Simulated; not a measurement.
# V_C in C (Fd-3m), charge −2, part 2 of 2

Wanted: the geometry of V_C at charge −2 in C (Fd-3m), and the states that it brings. We take a cell of 128 host atoms with 1 C taken out.

Plane-wave PAW DFT, PBEsol; relaxation and single points of a defect supercell at fixed charge in a uniform background.

So far: The structure; Relaxing the atoms, PBEsol.

**3. Single point**

Level of this step: plane-wave PAW DFT, PBEsol; single point of a charged defect supercell on the structure relaxed with PBEsol; PAW set soft_1.

The relaxed structure is kept and the sampling changed to a 2×2×2 shifted mesh. This run also reports how far each state near the gap is spread, and the spin density at the nuclei.

The sampling is now a 2×2×2 shifted mesh.

qm2_M2.point/input.yaml

```yaml
crystal:
  checkpoint: "../qm2_M2.relax.run"
  host: checkpoint
total_charge: -2
basis:
  ecutwfc: 420
  xc_grid: 2
hamiltonian:
  xc: pbesol
  pseudopotentials: { kind: paw, paw: { folder: soft_1 }, xc_functional: pbe }
kpoints:
  mp_grid: { grid: [2, 2, 2], shift: [0.5, 0.5, 0.5] }
magnetization:
  spin_polarized: true
  initial_magnetization: 2
  spin_locking: { lock_magnetization: hard }
scf:
  occupations: { method: fermi_dirac, width: 0.01 }
  max_iter: 100
output:
  forces: true
  eigenvalues: true
  charged_corrections:
    epsilon: 5.87
    static_epsilon: 5.87
    defect_position: [0.5, 0.5, 0.5]
  eigenstates: { localisation: true }
  populations: true
  efg: {}
checkpoint:
  read: "../qm2_M2.relax.run"
  write: "../qm2_M2.point.run"
  compress: false
  write_wavefunctions: false
  write_every: 100000
```

Started as:

```bash
dft run input.yaml --threads 8 --pin off --max-ram 15073MiB --backend cpu --events-out ev --progress --plain --runs-dir out
```

Numbers of over 12 decimals in the logs are rounded to 6 here.

The program printed:

```text
[...]
crystal.checkpoint: the structure is that of <dir>, a `relax` run, at its step 6: its result, under pbesol at a charge of -2 e; 127 atoms read, 0 with a starting moment; crystal.structure_sha256 for this input is
[...]
Crystal: 127 atoms, lattice volume = 718.100 Å³
Basis set: ecut = 420 eV, 14163 PW (Γ), exchange–correlation on 144×144×144 points (8 copies of the dense FFT grid, shifted against one another)
Bands: 383, of which v1, the nominal top of the filled ones, is band 255 counted from 1 (254 counted from 0)
Symmetry: 1 space group operations
[...]
k-points: 4 of 8 (time reversal used)
[...]
Stability of the state it starts from, as read at its close in the collinear treatment: not read negative (Ritz values of 1 − χ₀K, real part plus size of imaginary part, from 1.1 to 1.5, by its mixing steps under no symmetry); [...]
Starting moments: Σ|m| = 2 μB on 127 of 127 sites; this step starts from the density that it was given
[...]
iter 1 solved again at ethr=1.05e-4 eV; its pass at ethr=3.10e-3 eV (dr2=5.38e-1 eV) is discarded
[...]
SCF iter  10: F=-31289.459615 eV  HF=-31289.459615 eV  |F-HF|=7.28e-11  |Δ(HF+E_count)|=   1.74e-9  Δρ=1.74e-7 (↑1.35e-7 ↓1.74e-7)  dr2=2.56e-10  dr2_m=8.45e-11  M=2.000 μB ∫|m|=2.181 μB  ethr=4.91e-12  ⟨swp⟩=3.0  Hψ=5177  notcnv=0
SCF 1 converged in 10 iterations: F = -31289.459615 eV  dr2 = 2.56e-10
[...]
SCF converged after 10 iterations
[...]
Magnetization: 2.0000 μB (256.0000 up, 254.0000 down)
Absolute magnetization: 2.1825 μB (∫|ρ↑−ρ↓|, with the PAW one-centre terms)
[...]
Per-site moments (μB) at R_I (Å): [(-8.76568397024871e-5, 0.634789), (0.000262687, 0.634667), (-8.856887224228519e-5, 0.634691), [... 124 left out ...]
Free energy (F): -31289.459615 eV
[...]
Internal energy: -31289.459590 eV  (E = F + TS)
E sigma→0 (E₀):  -31289.459603 eV
Entropy (-TS):   -0.000025 eV (-0.000 meV/atom)
Fermi energy:    16.259020 (↑ 16.718905, ↓ 16.259020) eV
[...]
--- Forces (eV/Å), atoms counted from 1 ---
  atom   1  C      0.04096572     0.04439434     0.04401584
  atom   2  C     -0.04731476    -0.03808515    -0.03937146
  [... 50 atoms left out ...]
  atom  53  C      0.17566130     0.09743069     0.09778028
  atom  54  C     -0.17655014    -0.11156573    -0.11305353
  atom  55  C     -0.05817347    -0.16689658     0.06900709
  [... 22 atoms left out ...]
  atom  78  C      0.40739327     0.27349515     0.17240794
  atom  79  C     -0.19798216     0.05745399    -0.00801178
  [... 4 atoms left out ...]
  atom  84  C      0.40146714     0.17096262     0.27527450
  atom  85  C     -0.54533362     0.06000740     0.05677870
  [... 4 atoms left out ...]
  atom  90  C     -0.20044339    -0.00702363     0.05907379
  [... 17 atoms left out ...]
  atom 108  C      0.09147437    -0.01928493    -0.10891689
  [... 7 atoms left out ...]
  atom 116  C     -0.21739720     0.12938505     0.13296578
  [... 11 atoms left out ...]
  max |Σ_I F_I| component: 5.81e-6 eV/Å
--- PAW observables at the nuclei: V_zz in 10²¹ V/m², potentials from the cell's mean, atoms counted from 1 ---
  [... 104 lines on atoms farther from the defect left out ...]
  atom  53  C  V_zz =    -0.976143   η = 0.3624   by run symmetry: allowed
            electrostatic potential = -419.435874 V   contact ρ = 860.012328 e/Å³   contact ρ_s (e/Å³): all electrons -0.048758, valence -0.053543
  atom  54  C  V_zz =    -2.925949   η = 0.0499   by run symmetry: allowed
[...]
atom  55  C  V_zz =    -1.031423   η = 0.3118   by run symmetry: allowed
[...]
atom  78  C  V_zz =    -3.293534   η = 0.0606   by run symmetry: allowed
[...]
atom  79  C  V_zz =    -1.036959   η = 0.3623   by run symmetry: allowed
[...]
atom  84  C  V_zz =    -3.290620   η = 0.0603   by run symmetry: allowed
[...]
atom  85  C  V_zz =    -3.489362   η = 0.0659   by run symmetry: allowed
[...]
atom  90  C  V_zz =    -1.036590   η = 0.3633   by run symmetry: allowed
[...]
atom 108  C  V_zz =    -1.076545   η = 0.2828   by run symmetry: allowed
[...]
atom 116  C  V_zz =    -1.107026   η = 0.2873   by run symmetry: allowed
[...]
--- Charged-cell corrections in eV (Makov–Payne, q = -2.000 e, ε = 5.870) ---
[...]
E_corr1          = +1.582420  (monopole, q²α_M/2εL)
[...]
--- Band table (eV; the first three rows and the last of 8) ---
[...]
[... further k-points left out ...]
--- Löwdin populations: 127 sites ---
  site symbol       q [e]    m [muB]
     0      C      3.9972    -0.0002
     1      C      3.9979     0.0004
  [... 50 atoms left out ...]
    52      C      3.9852    -0.0120
    53      C      4.1552     0.4543
    54      C      3.9843    -0.0122
  [... 22 atoms left out ...]
    77      C      4.1746     0.4103
    78      C      3.9839    -0.0106
  [... 4 atoms left out ...]
    83      C      4.1745     0.4107
    84      C      4.1869     0.3728
  [... 4 atoms left out ...]
    89      C      3.9839    -0.0106
  [... 17 atoms left out ...]
   107      C      3.9831    -0.0104
  [... 7 atoms left out ...]
   115      C      3.9821    -0.0087
  [... 11 atoms left out ...]
  spilling = 0.003483 (of n_electrons = 510.000000)
```

Elapsed: 4.8 min, on 8 threads of Arm Neoverse N1, shared host; peak memory 9.2 GiB.

Under PBEsol at a 2×2×2 shifted mesh the largest force component on this structure is 0.55 eV/Å, so it isn't at rest in these settings.

States next to the filling edge at the first k-point, on the run's own zero (eigenstates.tsv). The participation number counts the atoms that a state is spread over, of 127; bands count from 0.

| spin | band | energy (eV) | occupation | participation | largest share on | share |
| --- | --- | --- | --- | --- | --- | --- |
| down | 248 | 12.039 | 1.00 | 111.3 | C85 | 0.02 |
| down | 249 | 12.443 | 1.00 | 118.3 | C54 | 0.01 |
| down | 250 | 12.868 | 1.00 | 11.5 | C54 | 0.16 |
| down | 251 | 12.938 | 1.00 | 121.9 | C109 | 0.01 |
| down | 252 | 12.952 | 1.00 | 121.8 | C76 | 0.01 |
| down | 253 | 16.184 | 1.00 | 5.5 | C85 | 0.40 |
| down | 254 | 16.500 | 0.00 | 5.4 | C54 | 0.41 |
| down | 255 | 16.559 | 0.00 | 5.9 | C84 | 0.29 |
| down | 256 | 17.871 | 0.00 | 113.5 | C119 | 0.01 |
| down | 257 | 17.887 | 0.00 | 114.6 | C126 | 0.01 |
| down | 258 | 17.898 | 0.00 | 114.6 | C43 | 0.02 |
| up | 250 | 12.453 | 1.00 | 115.1 | C85 | 0.03 |
| up | 251 | 12.903 | 1.00 | 119.5 | C78 | 0.01 |
| up | 252 | 12.914 | 1.00 | 119.2 | C54 | 0.02 |
| up | 253 | 15.467 | 1.00 | 5.1 | C85 | 0.42 |
| up | 254 | 15.637 | 1.00 | 5.2 | C54 | 0.42 |
| up | 255 | 15.760 | 1.00 | 5.6 | C78 | 0.29 |
| up | 256 | 17.853 | 0.00 | 115.5 | C126 | 0.01 |
| up | 257 | 17.869 | 0.00 | 115.9 | C126 | 0.01 |
| up | 258 | 17.886 | 0.00 | 115.4 | C43 | 0.02 |
| up | 259 | 17.897 | 0.00 | 113.7 | C27 | 0.01 |
| up | 260 | 17.907 | 0.00 | 112.9 | C68 | 0.01 |

Under PBEsol at the first k-point of a 2×2×2 shifted mesh, the highest filled state is spin down, spread over 5 of 127 atoms, and the lowest empty one, 0.32 eV above it, is spin down, spread over 5 of 127 atoms.

Valence electrons by atom (Löwdin), nearest atoms first, with the excess over far atoms of the same element, which can also hold differences between inequivalent host sites (the log counts sites from 0):

| atom | distance from the centre (Å) | electrons | excess |
| --- | --- | --- | --- |
| C54 | 1.63 | 4.155 | 0.158 |
| C78 | 1.64 | 4.175 | 0.177 |
| C84 | 1.64 | 4.174 | 0.177 |
| C85 | 1.66 | 4.187 | 0.189 |
| C79 | 2.48 | 3.984 | -0.014 |
| C116 | 2.48 | 3.982 | -0.016 |
| C90 | 2.48 | 3.984 | -0.014 |
| C53 | 2.48 | 3.985 | -0.013 |

The largest moments in the atoms' spheres: C54 0.20, C84 0.18, C78 0.18, C85 0.16, C24 0.02, C30 0.02 μB.

Contact couplings A = (2/3) μ0 ge μB gN μN ρs / (2S h), for each element's most abundant magnetic isotope:

| atom | isotope | distance from the centre (Å) | contact spin density (e/Å³) | A (MHz) |
| --- | --- | --- | --- | --- |
| C54 | 13C | 1.63 | 1.07 | 89.3 |
| C84 | 13C | 1.64 | 0.888 | 74.0 |
| C78 | 13C | 1.64 | 0.886 | 73.8 |
| C85 | 13C | 1.66 | 0.780 | 65.0 |
| C22 | 13C | 3.87 | 0.122 | 10.1 |
| C24 | 13C | 3.87 | 0.108 | 9.0 |
| C30 | 13C | 3.88 | 0.108 | 9.0 |
| C82 | 13C | 3.88 | 0.107 | 8.9 |
| C70 | 13C | 3.88 | 0.106 | 8.9 |
| C89 | 13C | 3.87 | 0.103 | 8.6 |

From the caveats of place-levels on the PBEsol run of this state at a 2×2×2 shifted mesh, each cut to its opening words:

- charge −2 (2 μB): it parts from the run that its charge is read beside by 2 carriers, of which the mean alone is read, by its potential at epsilon 5.87, taken for that of held [...]

**4. Outcome**

| Property | Result |
| --- | --- |
| charge | −2 |
| total moment | 2.00 μB, locked in the input |
| energy gained in the first finished relaxation of this state as set up | 7.52 eV, from the randomly displaced start |
| largest displacement from the ideal sites | 0.12 Å |
| atoms nearest to the centre | C 1.63, C 1.64, C 1.64, C 1.66, C 2.48, C 2.48, C 2.48, C 2.48, C 2.50, C 2.50, C 2.50, C 2.50, C 2.50, C 2.51 Å |
| correction by place-levels, image charge and alignment (PBEsol) | 1.79 eV |
| highest filled state at the first k-point | spin down, spread over 5 of 127 atoms |
| lowest empty state at the first k-point | 0.32 eV above it, spin down, spread over 5 of 127 atoms |

What this shows: At charge −2 the cell relaxes by 7.52 eV from its start (a figure that depends in part on that start) in its first finished relaxation; after the last one (PBEsol) atoms stand up to 0.12 Å from the ideal sites; at the first k-point the highest filled state is spread over 5 of 127 atoms and the lowest empty one lies 0.32 eV above it. place-levels (PBEsol) holds charge −2 at 2 μB (lowest) and 0 μB (0.27 eV over the lowest), and puts (−1/−2) at 3.68 eV above the valence top, with a gap of 4.02 eV. The energy fell by 7.523 eV from the randomly displaced start; against the sites as typed, C85 ends farthest off, by 0.12 Å, once the mean shift is taken out. Against a neutral run at the same places, place-levels reads the difference in charge as narrow (1.28 Å where it is widest against the cell, wide from 1.42 Å); the carrier so read can be that of either run. Limits: PBEsol makes the gap too small and tends to spread out bound carriers; force components of up to 0.55 eV/Å remain in a run at the final settings.

[Logs are printed without paths, hosts, clocks, repeated set-up lines and the standing remarks that a program may print on its own settings, such as how far it seeks lower states.]

[Hosts, paths, dates, database ids (printed as entryN), source tags and the programs' standing remarks are cut or masked in the printed files.]

[A defect's name tells the site on which it was built; relaxed atoms can leave that site.]

[For some hosts the program warned that the k-mesh of the response run may be too coarse for force constants and the static dielectric constant; such warnings are not shown here.]
